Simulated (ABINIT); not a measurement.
# A GW chain in ABINIT: MgO (Fm-3m), part 3 of 3

Wanted: ground state, empty states, screening and self-energy for MgO (Fm-3m).

ABINIT 10.8.3; LDA and many-body steps on it, plane waves. Known limits of the many-body steps: not at the basis limit.

So far. Step 4 (Empty states on the mesh, 6×6×6 mesh, 117 bands): On this mesh the gap is 4.817 eV. Step 5 (Screening, 6×6×6 mesh, 109 bands, screening to 244.9 eV): Local fields lower ε∞ by 7 %.

## Step 6: Self-energy, 6×6×6 mesh, 109 bands, screening to 244.9 eV

The self-energy is evaluated for the states that the input lists, and the levels follow from it, in one-shot runs by the linearised quasiparticle equation.

This step: G0W0 on LDA, plane waves, norm-conserving pseudopotentials.

run.abi reads:

```
acell 3*1.0 Angstrom
rprim 
  -0.000000000000 2.097001392700 2.097001392700
  2.097001392700 -0.000000000000 2.097001392700
  2.097001392700 2.097001392700 -0.000000000000
ntypat 2
znucl 12 8
natom 2
typat 1 2
xred 
  0.000000000000 0.000000000000 0.000000000000
  0.500000000000 0.500000000000 0.500000000000
pp_dirpath "pseudos"
pseudos "Mg.upf, O.upf"
ecut 38
ngkpt 6 6 6
nshiftk 1
shiftk 0 0 0
kptopt 1
chksymbreak 0
istwfk *1
occopt 1
irdwfk 1
optdriver 4
nband 109
gwcalctyp 0
ecutsigx 38
symsigma 1
nkptgw 16
kptgw 
  0.0000000000 0.0000000000 0.0000000000
  0.1666666667 0.0000000000 0.0000000000
  0.3333333333 0.0000000000 0.0000000000
  0.5000000000 0.0000000000 0.0000000000
  0.1666666667 0.1666666667 0.0000000000
  0.3333333333 0.1666666667 0.0000000000
  0.5000000000 0.1666666667 0.0000000000
  -0.3333333333 0.1666666667 0.0000000000
  -0.1666666667 0.1666666667 0.0000000000
  0.3333333333 0.3333333333 0.0000000000
  0.5000000000 0.3333333333 0.0000000000
  -0.3333333333 0.3333333333 0.0000000000
  0.5000000000 0.5000000000 0.0000000000
  0.5000000000 0.3333333333 0.1666666667
  -0.3333333333 0.3333333333 0.1666666667
  -0.3333333333 0.5000000000 0.1666666667
bdgw 
  6 15
  6 15
  6 15
  6 15
  6 15
  6 15
  6 15
  6 15
  6 15
  6 15
  6 15
  6 15
  6 15
  6 15
  6 15
  6 15
ecuteps 9
irdscr 1
ppmodel 1
indata_prefix "in"
outdata_prefix "out"
tmpdata_prefix "tmp"
```

On the command line:

```sh
$ OMP_NUM_THREADS=1 mpirun -n 8 abinit run.abi > log
```

Numbers of over 12 decimals in the logs are rounded to 6 here.

Log:

```text
.Version 10.8.3 of ABINIT. v10.8.2 released Aug 2026.

 Symmetries : space group Fm -3 m (#225); Bravais cF (face-center cubic)
[... echo of the input left out ...]
== DATASET  1 ==================================================================
-   mpi_nproc: 8, omp_nthreads: 1 (-1 if OMP is not activated)

--- !DatasetInfo
iteration_state: {dtset: 1, }
dimensions: {natom: 2, nkpt: 16, mband: 109, nsppol: 1, nspinor: 1, nspden: 1, mpw: 1411, }
cutoff_energies: {ecut:  38.0, pawecutdg:  -1.0, }
electrons: {nelect:   1.60000000E+01, charge:   0.00000000E+00, occopt:   1.00000000E+00, tsmear:   1.00000000E-02, }

 SIGMA: Calculation of the GW corrections

 Based on a program developped by R.W. Godby, V. Olevano, G. Onida, and L. Reining.
 Incorporated in ABINIT by V. Olevano, G.-M. Rignanese, and M. Torrent.
.Using double precision arithmetic ; gwpc =  8

[... cell and pseudopotentials left out ...]
--------------------------------------------------------------------------------

 ==== K-mesh for the wavefunctions ====
 Number of points in the irreducible wedge :    16
[... list of points left out ...]
 Together with 48 symmetry operations and time-reversal symmetry
 yields   216 points in the full Brillouin Zone.

 ==== Q-mesh for screening function ====
 Number of points in the irreducible wedge :    16
[... list of points left out ...]
 Together with 48 symmetry operations and time-reversal symmetry
 yields   216 points in the full Brillouin Zone.

 vcoul_init : cutoff-mode = AUXILIARY_FUNCTION
 q-points for optical limit:   1
     1)      0.000010    0.000020    0.000030
 setmesh: FFT mesh size selected  =    32x   32x   32
          total number of points  =        32768

 Number of electrons calculated from density =   16.0000; Expected =   16.0000
 average of density, n =  0.128557
 r_s =    1.2291
 omega_plasma =   34.5863 [eV]

 === KS Band Gaps ===
  >>>> For spin  1
   Minimum direct gap =   4.8168 [eV], located at k-point      :   0.0000  0.0000  0.0000
   Fundamental gap    =   4.8168 [eV], Top of valence bands at :   0.0000  0.0000  0.0000
                                       Bottom of conduction at :   0.0000  0.0000  0.0000
 SIGMA fundamental parameters:
 PLASMON POLE MODEL  1
 number of plane-waves for SigmaX                 1411
 number of plane-waves for SigmaC and W            169
 number of plane-waves for wavefunctions          1411
 number of bands                                   109
 number of independent spin polarizations            1
 number of spinorial components                      1
 number of k-points in IBZ                          16
 number of q-points in IBZ                          16
 number of symmetry operations                      48
 number of k-points in BZ                          216
 number of q-points in BZ                          216
 number of frequencies for dSigma/dE                 9
 frequency step for dSigma/dE [eV]                0.25
 number of omega for Sigma on real axis              0
 max omega for Sigma on real axis  [eV]           0.00
 zcut for avoiding poles [eV]                     0.10

 EPSILON^-1 parameters (SCR file):
 dimension of the eps^-1 matrix on file            169
 dimension of the eps^-1 matrix used               169
 number of plane-waves for wavefunctions          1411
 number of bands                                   109
 number of q-points in IBZ                          16
 number of frequencies                               2
 number of real frequencies                          1
 number of imag frequencies                          1

 matrix elements of self-energy operator (all in [eV])

 Perturbative Calculation

--- !SelfEnergy_ee
iteration_state: {dtset: 1, }
kpoint     : [   0.000,    0.000,    0.000, ]
spin       : 1
KS_gap     :    4.817
QP_gap     :    7.548
Delta_QP_KS:    2.732
data: !SigmaeeData |
     Band     E0 <VxcDFT>   SigX SigC(E0)      Z dSigC/dE  Sig(E)    E-E0       E
        6   4.459 -19.927 -25.546   3.729   0.805  -0.242 -21.450  -1.523   2.935
        7   4.459 -19.927 -25.546   3.729   0.805  -0.242 -21.450  -1.523   2.935
        8   4.459 -19.927 -25.546   3.729   0.805  -0.242 -21.450  -1.523   2.935
        9   9.275 -14.141  -9.150  -3.573   0.852  -0.173 -12.933   1.208  10.484
       10  20.226 -10.299  -3.755  -4.683   0.862  -0.160  -8.696   1.604  21.829
       11  20.226 -10.299  -3.755  -4.683   0.862  -0.160  -8.696   1.604  21.829
       12  20.226 -10.299  -3.755  -4.683   0.862  -0.160  -8.696   1.604  21.829
       13  24.138  -8.545  -1.771  -5.461   0.815  -0.227  -7.474   1.070  25.208
       14  26.034 -11.532  -4.286  -4.993   0.850  -0.177  -9.618   1.914  27.948
       15  26.034 -11.532  -4.286  -4.993   0.850  -0.177  -9.618   1.914  27.948

--- !SelfEnergy_ee
iteration_state: {dtset: 1, }
kpoint     : [   0.167,    0.000,    0.000, ]
spin       : 1
KS_gap     :    6.390
QP_gap     :    9.264
Delta_QP_KS:    2.874
data: !SigmaeeData |
     Band     E0 <VxcDFT>   SigX SigC(E0)      Z dSigC/dE  Sig(E)    E-E0       E
[...]
--- !SelfEnergy_ee
iteration_state: {dtset: 1, }
kpoint     : [   0.333,    0.000,    0.000, ]
spin       : 1
KS_gap     :    8.174
QP_gap     :   11.213
Delta_QP_KS:    3.040
data: !SigmaeeData |
     Band     E0 <VxcDFT>   SigX SigC(E0)      Z dSigC/dE  Sig(E)    E-E0       E
[...]
--- !SelfEnergy_ee
iteration_state: {dtset: 1, }
kpoint     : [   0.500,    0.000,    0.000, ]
spin       : 1
KS_gap     :    8.519
QP_gap     :   11.551
Delta_QP_KS:    3.032
data: !SigmaeeData |
     Band     E0 <VxcDFT>   SigX SigC(E0)      Z dSigC/dE  Sig(E)    E-E0       E
[...]
--- !SelfEnergy_ee
iteration_state: {dtset: 1, }
kpoint     : [   0.167,    0.167,    0.000, ]
spin       : 1
KS_gap     :    7.088
QP_gap     :   10.035
Delta_QP_KS:    2.947
data: !SigmaeeData |
     Band     E0 <VxcDFT>   SigX SigC(E0)      Z dSigC/dE  Sig(E)    E-E0       E
[...]
--- !SelfEnergy_ee
iteration_state: {dtset: 1, }
kpoint     : [   0.333,    0.167,    0.000, ]
spin       : 1
KS_gap     :    9.048
QP_gap     :   12.207
Delta_QP_KS:    3.159
data: !SigmaeeData |
     Band     E0 <VxcDFT>   SigX SigC(E0)      Z dSigC/dE  Sig(E)    E-E0       E
[...]
--- !SelfEnergy_ee
iteration_state: {dtset: 1, }
kpoint     : [   0.500,    0.167,    0.000, ]
spin       : 1
KS_gap     :    9.808
QP_gap     :   12.952
Delta_QP_KS:    3.144
data: !SigmaeeData |
     Band     E0 <VxcDFT>   SigX SigC(E0)      Z dSigC/dE  Sig(E)    E-E0       E
[...]
--- !SelfEnergy_ee
iteration_state: {dtset: 1, }
kpoint     : [  -0.333,    0.167,    0.000, ]
spin       : 1
KS_gap     :    9.617
QP_gap     :   12.780
Delta_QP_KS:    3.162
data: !SigmaeeData |
     Band     E0 <VxcDFT>   SigX SigC(E0)      Z dSigC/dE  Sig(E)    E-E0       E
[...]
--- !SelfEnergy_ee
iteration_state: {dtset: 1, }
kpoint     : [  -0.167,    0.167,    0.000, ]
spin       : 1
KS_gap     :    8.045
QP_gap     :   11.113
Delta_QP_KS:    3.068
data: !SigmaeeData |
     Band     E0 <VxcDFT>   SigX SigC(E0)      Z dSigC/dE  Sig(E)    E-E0       E
[...]
--- !SelfEnergy_ee
iteration_state: {dtset: 1, }
kpoint     : [   0.333,    0.333,    0.000, ]
spin       : 1
KS_gap     :   10.356
QP_gap     :   13.663
Delta_QP_KS:    3.306
data: !SigmaeeData |
     Band     E0 <VxcDFT>   SigX SigC(E0)      Z dSigC/dE  Sig(E)    E-E0       E
[...]
--- !SelfEnergy_ee
iteration_state: {dtset: 1, }
kpoint     : [   0.500,    0.333,    0.000, ]
spin       : 1
KS_gap     :   10.912
QP_gap     :   14.022
Delta_QP_KS:    3.111
data: !SigmaeeData |
     Band     E0 <VxcDFT>   SigX SigC(E0)      Z dSigC/dE  Sig(E)    E-E0       E
[...]
--- !SelfEnergy_ee
iteration_state: {dtset: 1, }
kpoint     : [  -0.333,    0.333,    0.000, ]
spin       : 1
KS_gap     :   11.259
QP_gap     :   14.487
Delta_QP_KS:    3.228
data: !SigmaeeData |
     Band     E0 <VxcDFT>   SigX SigC(E0)      Z dSigC/dE  Sig(E)    E-E0       E
[...]
--- !SelfEnergy_ee
iteration_state: {dtset: 1, }
kpoint     : [   0.500,    0.500,    0.000, ]
spin       : 1
KS_gap     :   10.397
QP_gap     :   13.370
Delta_QP_KS:    2.973
data: !SigmaeeData |
     Band     E0 <VxcDFT>   SigX SigC(E0)      Z dSigC/dE  Sig(E)    E-E0       E
[...]
--- !SelfEnergy_ee
iteration_state: {dtset: 1, }
kpoint     : [   0.500,    0.333,    0.167, ]
spin       : 1
KS_gap     :   11.029
QP_gap     :   14.392
Delta_QP_KS:    3.364
data: !SigmaeeData |
     Band     E0 <VxcDFT>   SigX SigC(E0)      Z dSigC/dE  Sig(E)    E-E0       E
[...]
--- !SelfEnergy_ee
iteration_state: {dtset: 1, }
kpoint     : [  -0.333,    0.333,    0.167, ]
spin       : 1
KS_gap     :   11.810
QP_gap     :   15.123
Delta_QP_KS:    3.313
data: !SigmaeeData |
     Band     E0 <VxcDFT>   SigX SigC(E0)      Z dSigC/dE  Sig(E)    E-E0       E
[...]
--- !SelfEnergy_ee
iteration_state: {dtset: 1, }
kpoint     : [  -0.333,    0.500,    0.167, ]
spin       : 1
KS_gap     :   12.183
QP_gap     :   15.400
Delta_QP_KS:    3.216
data: !SigmaeeData |
     Band     E0 <VxcDFT>   SigX SigC(E0)      Z dSigC/dE  Sig(E)    E-E0       E
[...]
11  16.865 -15.374  -8.422  -4.683   0.829  -0.206 -13.493   1.881  18.746
       12  20.893 -13.814  -6.171  -5.216   0.839  -0.193 -11.778   2.035  22.929
       13  24.543 -13.684  -5.436  -5.748   0.825  -0.212 -11.621   2.063  26.607
       14  29.115 -11.387  -3.502  -5.748   0.821  -0.218  -9.632   1.755  30.869
       15  30.879 -13.319  -5.081  -5.899   0.810  -0.235 -11.424   1.894  32.773

 New Fermi energy :        2.465747E-01 Ha ,    6.709641E+00 eV

 === QP Band Gaps ===
  >>>> For spin  1
   Minimum direct gap =   7.5484 [eV], located at k-point      :   0.0000  0.0000  0.0000
   Fundamental gap    =   7.5484 [eV], Top of valence bands at :   0.0000  0.0000  0.0000
                                       Bottom of conduction at :   0.0000  0.0000  0.0000

== END DATASET(S) ==============================================================
================================================================================

 -outvars: echo values of variables after computation  --------
           etotal      0.0000000000E+00
            nband         109
             nkpt          16
          spgroup         225
 [... the other variables as echoed above ...]

 Calculation completed.
```

The job ended after 3.7 min (8 MPI ranks of Arm Neoverse V2, shared host; peak memory 1.7 GiB).

Numbers from this step:

```yaml
g0w0_gap_on_the_mesh: 7.549 eV
starting_gap_on_the_mesh: 4.817 eV
k_of_the_valence_top: 0, 0, 0
k_of_the_conduction_bottom: 0, 0, 0
z_at_the_valence_top: 0.805
z_at_the_conduction_bottom: 0.852
least_direct_g0w0_gap_on_the_computed_points: 7.549 eV
```

The gap on the mesh goes from 4.82 eV to 7.55 eV, a correction of +2.73 eV.

Limits: finite bands, cutoff and mesh. v1 is the top filled band, c1 the lowest empty one. Levels before and after the correction, in eV, zero at the valence-band top of each column:

|  | conduction bottom | valence top |
| --- | --- | --- |
| Kohn-Sham | 4.82 | 0.00 |
| G0W0 | 7.55 | 0.00 |

|  | level | energy (eV) |
| --- | --- | --- |
| Kohn-Sham | Γ v3-v1 | 0.000 |
| Kohn-Sham | Γ c1 | 4.817 |
| Kohn-Sham | Γ c2-c4 | 15.767 |
| G0W0 | Γ v3-v1 | 0.000 |
| G0W0 | Γ c1 | 7.549 |
| G0W0 | Γ c2-c4 | 18.894 |

## Step 7: Where the time went

Times are wall times on 8 MPI ranks of Arm Neoverse V2, shared host, good to a factor of about two.

| step | time | share | memory (GiB) |
| --- | --- | --- | --- |
| ground state | 2.9 s | 1 % | 0.07 |
| bands along the symmetry lines | 2.6 s | 1 % | 0.07 |
| empty states on the mesh | 7.1 s | 3 % | 1.4 |
| screening | 39 s | 14 % | 1.3 |
| self-energy | 3.7 min | 81 % | 1.7 |

## Step 8: Outcome

```json
{
 "LDA gap": "4.82 eV, direct",
 "G0W0 gap on the mesh": "7.55 eV",
 "GW settings": "6×6×6 mesh, 109 bands, screening to 244.9 eV, Godby-Needs plasmon pole",
 "known limits": "not at the basis limit"
}
```

**Reading.** G0W0 moves the gap on the mesh from 4.82 eV to 7.55 eV (+2.73 eV), with Z of 0.81 and 0.85 at the edges. Local fields lower the RPA ε∞ on this mesh from 3.31 to 3.09. The dearest step here is «self-energy». Against experiment, by G0W0@LDA: the direct gap of 7.55 eV lies −0.28 eV from the measured 7.83 eV (direct, quoted 2021). An exciton line or allowed optical edge lies below the quasiparticle gap by the binding energy; a forbidden edge can push the onset above it. The calculation has static nuclei and no excitons; a measured gap holds zero-point and thermal motion, which mostly lowers it. Bands and cutoff are finite, so the gap is not at the basis limit. The miss can reach some tenths of an eV and take either sign; the mesh is an error of its own.

[Paths, hosts, dates, memory and timing lines, banners, echoed tables and standing remarks are left out of the program output.]

[Logs are printed without paths, hosts, clocks, repeated set-up lines and the standing remarks that a program may print on its own settings, such as how far it seeks lower states.]

[Runs of the session that timed out or met a known fault of the program may be left out.]

[Hosts, paths, dates, database ids (printed as entryN), source tags and the programs' standing remarks are cut or masked in the printed files.]

[G0W0 gaps are taken among the corrected bands and points alone; a level outside them can change the order at an edge.]

[Where the unnamed code stands beside ABINIT at settings called matched, ABINIT's density can come from a denser mesh and the files from another edition; pairs whose starting gaps differed by over 0.03 eV were left out, so agreement reads better than it is.]
